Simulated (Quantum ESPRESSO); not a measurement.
# RbCl (Fm-3m): phonons by level of theory

Wanted: the same phonon run on RbCl (Fm-3m) at several levels.

Calculated with Quantum ESPRESSO 7.5; DFT LDA, scalar-relativistic, plane waves, PseudoDojo norm-conserving pseudopotentials.

Report form: the programs' logs are mostly left out.

The database entry behind the starting cell differs from later determinations by our own check (about 0.5 % short), so it need not match the best structure at ambient conditions.

**1. The structure**

It takes space group Fm-3m (No. 225, cubic). Conventional cell: a = 6.548 Å, b = 6.548 Å, c = 6.548 Å, α = 90.00°, β = 90.00°, γ = 90.00°. Rb has 6 Cl at 3.27 Å nearest. Cl has 6 Rb at 3.27 Å nearest. Farther neighbours and most contacts between anions are not listed.

**2. A first look**

Before anything dear is run, a loose run with smearing shows whether this is a metal and how far the cell is from rest.

The input, probe.in:

```
&control
   calculation = 'scf'
   prefix = 'x'
   outdir = './tmp'
   pseudo_dir = './pseudo'
   tprnfor = .true.
   tstress = .true.
   verbosity = 'high'
/
&system
   ibrav = 0
   nat = 2
   ntyp = 2
   ecutwfc = 56.0
   occupations = 'smearing'
   smearing = 'gaussian'
   degauss = 0.01
/
&electrons
   conv_thr = 1.0d-07
   mixing_beta = 0.7
   electron_maxstep = 100
/
ATOMIC_SPECIES
 Rb     85.4678  Rb.upf
 Cl     35.4500  Cl.upf
CELL_PARAMETERS angstrom
     0.000000000    3.274000000    3.274000000
     3.274000000    0.000000000    3.274000000
     3.274000000    3.274000000    0.000000000
ATOMIC_POSITIONS crystal
 Rb     0.000000000   0.000000000   0.000000000
 Cl     0.500000000   0.500000000   0.500000000
K_POINTS automatic
 6 6 6 0 0 0
```

On the command line:

```
> OMP_NUM_THREADS=1 mpirun -n 4 pw.x -nk 4 -in probe.in > probe.out
```

Wall time 4.5 s (4 MPI ranks of Intel Xeon at 2.70GHz, shared host).

Numbers from this step:

```
volume per atom   : 35.09 Å³
pressure          : -1.428 GPa
gap on the k-mesh : 4.595 eV
```

A gap of 4.6 eV opens on this mesh, so the crystal is taken as an insulator; the start stands at -1.4 GPa.

**3. Relaxation**

The relaxation runs at a cutoff a fifth above that of the response, since stress converges more slowly with the basis than frequencies do. Forces and stress are brought to rest with tight thresholds.

The input, relax.in:

```
&control
   calculation = 'vc-relax'
   prefix = 'x'
   outdir = './tmp'
   pseudo_dir = './pseudo'
   tprnfor = .true.
   tstress = .true.
   forc_conv_thr = 2.0d-05
   etot_conv_thr = 1.0d-07
   nstep = 40
/
&system
   ibrav = 0
   nat = 2
   ntyp = 2
   ecutwfc = 67
   occupations = 'fixed'
   nbnd = 10
/
&electrons
   conv_thr = 1.0d-11
   mixing_beta = 0.7
   electron_maxstep = 100
/
&ions
/
&cell
   press_conv_thr = 0.2
/
ATOMIC_SPECIES
 Rb     85.4678  Rb.upf
 Cl     35.4500  Cl.upf
CELL_PARAMETERS angstrom
     0.000000000    3.274000000    3.274000000
     3.274000000    0.000000000    3.274000000
     3.274000000    3.274000000    0.000000000
ATOMIC_POSITIONS crystal
 Rb     0.000000000   0.000000000   0.000000000
 Cl     0.500000000   0.500000000   0.500000000
K_POINTS automatic
 6 6 6 0 0 0
```

On the command line:

```
> OMP_NUM_THREADS=1 mpirun -n 4 pw.x -nk 4 -in relax.in > relax.out
```

Wall time 33 s (4 MPI ranks).

The steps of the relaxation:

```csv
step,energy less that of the first step (eV),largest force (eV/Å),pressure (GPa),volume (Å³)
1,0.0000,0.0000,-1.41,70.19
2,-0.0042,0.0000,-1.30,69.69
3,-0.0100,0.0000,-1.14,68.94
4,-0.0169,0.0000,-0.87,67.82
5,-0.0236,0.0000,-0.42,66.18
6,-0.0254,0.0000,0.04,64.72
7,-0.0254,0.0000,0.00,64.86
8,-0.0254,0.0000,0.00,64.85
9,-0.0254,0.0000,0.00,64.85
```

| conventional cell, symmetrised | before | after | change |
| --- | --- | --- | --- |
| a (Å) | 6.548 | 6.378 | -2.6 % |
| b (Å) | 6.548 | 6.378 | -2.6 % |
| c (Å) | 6.548 | 6.378 | -2.6 % |
| volume (Å³/atom) | 35.09 | 32.43 | -7.6 % |

The relaxed structure:

```
CELL_PARAMETERS angstrom
0.00000 3.18885 3.18885
3.18885 0.00000 3.18885
3.18885 3.18885 0.00000
ATOMIC_POSITIONS crystal
Rb 0.00000 0.00000 0.00000
Cl 0.50000 0.50000 0.50000
```

The last row of the table of steps is pw.x's closing run on a basis chosen anew for the final cell, so its energy can jump.

Numbers from this step:

- volume per atom: 32.43 Å³
- pressure: 0 GPa
- gap on the k-mesh: 4.848 eV

The volume changes by -7.6 % from the cell with which this run began.

**4. Self-consistent run for the response**

Perturbation theory inherits every error of the wavefunctions, so the threshold is set near the limit of the arithmetic. With a gap, occupations are fixed, which also allows the response to an electric field.

The input, scf.in:

```
&control
   calculation = 'scf'
   prefix = 'x'
   outdir = './tmp'
   pseudo_dir = './pseudo'
   tprnfor = .true.
   tstress = .true.
/
&system
   ibrav = 0
   nat = 2
   ntyp = 2
   ecutwfc = 56.0
   occupations = 'fixed'
   nbnd = 10
/
&electrons
   conv_thr = 1.0d-12
   mixing_beta = 0.7
   electron_maxstep = 100
/
ATOMIC_SPECIES
 Rb     85.4678  Rb.upf
 Cl     35.4500  Cl.upf
CELL_PARAMETERS angstrom
     0.000000000    3.188852717    3.188852717
     3.188852717    0.000000000    3.188852717
     3.188852717    3.188852717    0.000000000
ATOMIC_POSITIONS crystal
 Rb     0.000000000   0.000000000   0.000000000
 Cl     0.500000000   0.500000000   0.500000000
K_POINTS automatic
 6 6 6 0 0 0
```

On the command line:

```
> OMP_NUM_THREADS=1 mpirun -n 4 pw.x -nk 4 -in scf.in > scf.out
```

Wall time 7.6 s (4 MPI ranks).

This step gave:

```yaml
pressure: -0.02500 GPa
```

The cell stands at -0.025 GPa, close enough for phonons.

**5. Zone-centre response**

At q = 0 one unit cell holds all displacements; symmetry groups them into irreducible representations that are solved one by one. The response to a field gives ε∞ and the Born charges, which polar modes need.

The input, ph.in:

```
phonons
&inputph
   prefix = 'x'
   outdir = './tmp'
   fildyn = 'g.dyn'
   tr2_ph = 1.0d-18
   epsil = .true.
/
0.000000000000 0.000000000000 0.000000000000
```

On the command line:

```
> OMP_NUM_THREADS=1 mpirun -n 4 ph.x -nk 4 -in ph.in > ph.out
```

Elapsed: 77 s, on 4 MPI ranks.

Numbers from this step:

```yaml
miss_of_the_charge_sum_rule: 5.50e-4 e
largest_acoustic_frequency_at_the_zone_centre_before_the_sum_rule: -0.48 cm⁻¹
highest_optical_zone_centre_mode_no_lo_to_term: 131.9 cm⁻¹
lowest_optical_zone_centre_mode: 131.9 cm⁻¹
mean_high_frequency_dielectric_constant: 2.521
largest_born_charge_in_size_third_of_the_trace: 1.159 e
```

Born charge (rows field, columns displacement), before the sum rule (e), principal values of the symmetric part by kind of site:

```csv
atom,atoms with these values,low,middle,high,mean
Rb1,1,1.16,1.16,1.16,1.16
Cl2,1,-1.16,-1.16,-1.16,-1.16
```

In full for Cl2:

```
-1.16  0.00  0.00
 0.00 -1.16  0.00
 0.00  0.00 -1.16
```

High-frequency dielectric tensor:

```
2.52 0.00 0.00
0.00 2.52 0.00
0.00 0.00 2.52
```

The acoustic modes at Γ come out as far as 0.5 cm⁻¹ from zero, where they should vanish, a small numerical error; the Born charges miss their sum rule by 5.5e-4 e, which is good.

**6. Modes with the sum rule**

A rigid shift of the crystal must cost nothing, but grids and finite bases break this; the acoustic sum rule is imposed before the matrix is diagonalised again. With Born charges the intensities follow, and the static dielectric tensor.

The input, dynmat.in:

```
&input
   fildyn = 'g.dyn'
   asr = 'simple'
   fileig = 'dynmat.eig'
   lperm = .true.
/
```

On the command line:

```
> dynmat.x -in dynmat.in > dynmat.out
```

Wall time 0.67 s (1 thread).

Read from the output:

| Quantity | Value |
| --- | --- |
| mean static dielectric constant | 4.856 |

Unit eigenvectors of the mass-weighted matrix after the sum rule; no LO-TO term. Modes at Γ, with each element's share of the kinetic energy:

| mode | frequency (cm⁻¹) | symmetry | Rb % | Cl % |
| --- | --- | --- | --- | --- |
| 1 | 0.0 | acoustic | 71 | 29 |
| 2 | 0.0 | acoustic | 71 | 29 |
| 3 | 0.0 | acoustic | 71 | 29 |
| 4 | 131.9 | T1u | 29 | 71 |
| 5 | 131.9 | T1u | 29 | 71 |
| 6 | 131.9 | T1u | 29 | 71 |

Displacements in mode 5 (131.9 cm⁻¹), the largest set to 1:
```
Rb1  0.00  0.00 -0.41
Cl2  0.00  0.00  1.00
```

Degenerate modes summed, no LO-TO term. Infrared lines, with heights relative to the strongest:

```csv
position (cm⁻¹),lines merged,label,"IR intensity, relative"
132,3,T1u,100
```

Static dielectric tensor (ions relaxed, fixed cell):

```
4.86 0.00 0.00
0.00 4.86 0.00
0.00 0.00 4.86
```

The rule moves no optical mode by more than 0.1 cm⁻¹.

**7. The LO-TO splitting (1 0 0)**

A longitudinal polar mode sets up a macroscopic field that stiffens it; the term hangs on the direction from which q goes to zero.

The input, dynmat.in:

```
&input
   fildyn = 'g.dyn'
   asr = 'simple'
   fileig = 'dynmat.eig'
   q(1) = 1.0
   q(2) = 0.0
   q(3) = 0.0
/
```

On the command line:

```
> dynmat.x -in dynmat.in > dynmat.out
```

It took 0.72 s on 1 thread.

This step gave:

```yaml
highest_mode_moved_by_the_lo_to_term: 183.1 cm⁻¹
```

Zone-centre frequencies as printed; negative means imaginary. Modes:

```csv
mode,frequency (cm⁻¹)
1,0
2,0
3,0
4,131.9
5,131.9
6,183.1
```

The field moves one mode, from 132 to 183 cm⁻¹; the others stay.

**8. Relaxation, PBE, PseudoDojo NC**

Each level has its own equilibrium cell, and frequencies belong to that cell.

The potential files change with the level, under the same file names as before.

This step: DFT PBE, scalar-relativistic, plane waves, PseudoDojo norm-conserving pseudopotentials (Quantum ESPRESSO 7.5).

relax.in, as its differences from that of step 3:

```diff
@@ -15,3 +15,3 @@
    ntyp = 2
-   ecutwfc = 67
+   ecutwfc = 70
    occupations = 'fixed'
@@ -33,5 +33,5 @@
 CELL_PARAMETERS angstrom
-     0.000000000    3.274000000    3.274000000
-     3.274000000    0.000000000    3.274000000
-     3.274000000    3.274000000    0.000000000
+     0.000000000    3.188852717    3.188852717
+     3.188852717    0.000000000    3.188852717
+     3.188852717    3.188852717    0.000000000
 ATOMIC_POSITIONS crystal
```

On the command line:

```
> OMP_NUM_THREADS=1 mpirun -n 4 pw.x -nk 4 -in relax.in > relax.out
```

It took 43 s on 4 MPI ranks.

Step by step:

| step | energy less that of the first step (eV) | largest force (eV/Å) | pressure (GPa) | volume (Å³) |
| --- | --- | --- | --- | --- |
| 1 | 0.0000 | 0.0000 | 3.00 | 64.85 |
| 2 | -0.0174 | 0.0000 | 2.59 | 65.85 |
| 3 | -0.0338 | 0.0000 | 2.17 | 66.96 |
| 4 | -0.0535 | 0.0000 | 1.59 | 68.64 |
| 5 | -0.0730 | 0.0000 | 0.86 | 71.22 |
| 6 | -0.0825 | 0.0000 | 0.12 | 74.46 |
| 7 | -0.0827 | 0.0000 | 0.01 | 75.01 |
| 8 | -0.0827 | 0.0000 | 0.00 | 75.07 |
| 9 | -0.0827 | 0.0000 | 0.00 | 75.07 |
| 10 | -0.0829 | 0.0000 | 0.00 | 75.07 |

| conventional cell, symmetrised | before | after | change |
| --- | --- | --- | --- |
| a (Å) | 6.378 | 6.697 | +5.0 % |
| b (Å) | 6.378 | 6.697 | +5.0 % |
| c (Å) | 6.378 | 6.697 | +5.0 % |
| volume (Å³/atom) | 32.43 | 37.54 | +15.8 % |

The relaxed structure:

```cif
data_structure
_symmetry_space_group_name_H-M 'P 1'
_symmetry_Int_Tables_number 1
_cell_length_a 4.7352
_cell_length_b 4.7352
_cell_length_c 4.7352
_cell_angle_alpha 60.000
_cell_angle_beta 60.000
_cell_angle_gamma 60.000
_cell_volume 75.07
loop_
_atom_site_label
_atom_site_type_symbol
_atom_site_fract_x
_atom_site_fract_y
_atom_site_fract_z
_atom_site_occupancy
Rb1 Rb 0.00000 0.00000 0.00000 1
Cl2 Cl 0.50000 0.50000 0.50000 1
```

This step gave:

```yaml
volume_per_atom: 37.54 Å³
pressure: 0.004 GPa
gap_on_the_k_mesh: 4.838 eV
```

The volume changes by +15.8 % from the cell with which this run began.

**9. Self-consistent run for the response, PBE, PseudoDojo NC**

scf.in, as its differences from that of step 4:

```diff
@@ -12,3 +12,3 @@
    ntyp = 2
-   ecutwfc = 56.0
+   ecutwfc = 58.0
    occupations = 'fixed'
@@ -25,5 +25,5 @@
 CELL_PARAMETERS angstrom
-     0.000000000    3.188852717    3.188852717
-     3.188852717    0.000000000    3.188852717
-     3.188852717    3.188852717    0.000000000
+     0.000000000    3.348263031    3.348263031
+     3.348263031    0.000000000    3.348263031
+     3.348263031    3.348263031    0.000000000
 ATOMIC_POSITIONS crystal
```

On the command line:

```
> OMP_NUM_THREADS=1 mpirun -n 4 pw.x -nk 4 -in scf.in > scf.out
```

Wall time 5.2 s (4 MPI ranks); 19 s of CPU time.

This step gave:

```
pressure : -0.009 GPa
```

**10. Linear response at Γ, PBE, PseudoDojo NC**

It starts from a fresh copy of the ground state of step 9.

ph.in is that of step 5.

On the command line:

```
> OMP_NUM_THREADS=1 mpirun -n 4 ph.x -nk 4 -in ph.in > ph.out
```

Elapsed: 71 s, on 4 MPI ranks; 4.7 min of CPU time.

This step gave:

| Quantity | Value |
| --- | --- |
| miss of the charge sum rule | 4.40e-4 e |
| largest acoustic frequency at the zone centre before the sum rule | -0.08 cm⁻¹ |
| highest optical zone-centre mode (no LO-TO term) | 101.8 cm⁻¹ |
| lowest optical zone-centre mode | 101.8 cm⁻¹ |
| mean high-frequency dielectric constant | 2.282 |
| largest Born charge in size (third of the trace) | 1.167 e |

Born charge (rows field, columns displacement), before the sum rule (e), principal values of the symmetric part by kind of site:

```
atom  atoms with these values    low  middle   high   mean
 Rb1                        1   1.17    1.17   1.17   1.17
 Cl2                        1  -1.17   -1.17  -1.17  -1.17
```

In full for Rb1:

```
1.17 0.00 0.00
0.00 1.17 0.00
0.00 0.00 1.17
```

The acoustic modes at Γ come out as far as 0.1 cm⁻¹ from zero, where they should vanish, a small numerical error; the Born charges miss their sum rule by 4.4e-4 e, which is good.

**11. Modes with the sum rule, PBE, PseudoDojo NC**

The input, dynmat.in:

```
&input
   fildyn = 'g.dyn'
   asr = 'simple'
   fileig = 'dynmat.eig'
   lperm = .true.
/
```

On the command line:

```
> dynmat.x -in dynmat.in > dynmat.out
```

Run time: 0.68 s. Hardware: 1 thread.

Numbers from this step:

- mean static dielectric constant: 5.720

Unit eigenvectors of the mass-weighted matrix after the sum rule; no LO-TO term. Modes at Γ, with each element's share of the kinetic energy:

```
mode  frequency (cm⁻¹)  symmetry  Rb %  Cl %
   1               0.0  acoustic    71    29
   2               0.0  acoustic    71    29
   3               0.0  acoustic    71    29
   4             101.8       T1u    29    71
   5             101.8       T1u    29    71
   6             101.8       T1u    29    71
```

With PBE and PseudoDojo NC the highest optical mode lies at 102 cm⁻¹, -22.9 % from the first level, in a cell 15.8 % larger.

**12. Check by a frozen phonon, PBE, PseudoDojo NC**

The atoms are moved along one mode, by 0.015 Å at most in any Cartesian component, and the restoring forces give its frequency without the response code: a check of the response kernel of this functional.

The input, frozen.in:

```
&control
   calculation = 'scf'
   prefix = 'x'
   outdir = './tmp'
   pseudo_dir = './pseudo'
   tprnfor = .true.
/
&system
   ibrav = 0
   nat = 2
   ntyp = 2
   ecutwfc = 58.0
   occupations = 'fixed'
   nbnd = 10
/
&electrons
   conv_thr = 1.0d-11
   mixing_beta = 0.7
   electron_maxstep = 100
/
ATOMIC_SPECIES
 Rb     85.4678  Rb.upf
 Cl     35.4500  Cl.upf
CELL_PARAMETERS angstrom
     0.000000000    3.348263031    3.348263031
     3.348263031    0.000000000    3.348263031
     3.348263031    3.348263031    0.000000000
ATOMIC_POSITIONS crystal
 Rb     0.000929193  -0.000929193  -0.000929193
 Cl     0.497760033   0.502239967   0.502239967
K_POINTS automatic
 6 6 6 0 0 0
```

On the command line:

```
> OMP_NUM_THREADS=1 mpirun -n 4 pw.x -nk 4 -in frozen.in > frozen.out
```

Elapsed: 9.3 s, on 4 MPI ranks.

Read from the output:

```yaml
frequency_from_the_forces: 101.8 cm⁻¹
frequency_from_linear_response: 101.8 cm⁻¹
```

The forces give 101.8 cm⁻¹ against 101.8 cm⁻¹ from linear response after the sum rule.

**13. The LO-TO splitting (0 0 1)**

The input, dynmat.in:

```
&input
   fildyn = 'g.dyn'
   asr = 'simple'
   fileig = 'dynmat.eig'
   q(1) = 0.0
   q(2) = 0.0
   q(3) = 1.0
/
```

On the command line:

```
> dynmat.x -in dynmat.in > dynmat.out
```

The job ended after 0.64 s (1 thread).

Read from the output:

* highest mode moved by the LO-TO term: 161.1 cm⁻¹

Zone-centre frequencies as printed; negative means imaginary. Modes:

```
mode  frequency (cm⁻¹)
   1                 0
   2                 0
   3                 0
   4             101.8
   5             101.8
   6             161.1
```

The field moves one mode, from 102 to 161 cm⁻¹; the others stay.

**14. Relaxation, PBEsol, PseudoDojo NC**

The potential files change with the level, under the same file names as before.

This step: DFT PBEsol, scalar-relativistic, plane waves, PseudoDojo norm-conserving pseudopotentials (Quantum ESPRESSO 7.5).

relax.in is that of step 8.

On the command line:

```
> OMP_NUM_THREADS=1 mpirun -n 4 pw.x -nk 4 -in relax.in > relax.out
```

The job ended after 33 s (4 MPI ranks).

Step by step:

| step | energy less that of the first step (eV) | largest force (eV/Å) | pressure (GPa) | volume (Å³) |
| --- | --- | --- | --- | --- |
| 1 | 0.0000 | 0.0000 | 1.55 | 64.85 |
| 2 | -0.0047 | 0.0000 | 1.36 | 65.37 |
| 3 | -0.0091 | 0.0000 | 1.17 | 65.93 |
| 4 | -0.0146 | 0.0000 | 0.89 | 66.79 |
| 5 | -0.0202 | 0.0000 | 0.50 | 68.09 |
| 6 | -0.0231 | 0.0000 | 0.04 | 69.86 |
| 7 | -0.0232 | 0.0000 | 0.00 | 70.03 |
| 8 | -0.0232 | 0.0000 | 0.00 | 70.04 |
| 9 | -0.0232 | 0.0000 | 0.00 | 70.04 |

```
conventional cell, symmetrised  before  after  change
                         a (Å)   6.378  6.543  +2.6 %
                         b (Å)   6.378  6.543  +2.6 %
                         c (Å)   6.378  6.543  +2.6 %
              volume (Å³/atom)   32.43  35.02  +8.0 %
```

The relaxed structure:

```cif
data_structure
_symmetry_space_group_name_H-M 'P 1'
_symmetry_Int_Tables_number 1
_cell_length_a 4.6268
_cell_length_b 4.6268
_cell_length_c 4.6268
_cell_angle_alpha 60.000
_cell_angle_beta 60.000
_cell_angle_gamma 60.000
_cell_volume 70.04
loop_
_atom_site_label
_atom_site_type_symbol
_atom_site_fract_x
_atom_site_fract_y
_atom_site_fract_z
_atom_site_occupancy
Rb1 Rb 0.00000 0.00000 0.00000 1
Cl2 Cl 0.50000 0.50000 0.50000 1
```

Read from the output:

- volume per atom: 35.02 Å³
- pressure: 0 GPa
- gap on the k-mesh: 4.897 eV

The volume changes by +8.0 % from the cell with which this run began.

(Continued in part 2 of 2.)

[Host names and launcher messages were left out of these logs when they were recorded.]

[Logs are printed without paths, hosts, clocks, repeated set-up lines and the standing remarks that a program may print on its own settings, such as how far it seeks lower states.]

[Hosts, paths, dates, database ids (printed as entryN), source tags and the programs' standing remarks are cut or masked in the printed files.]
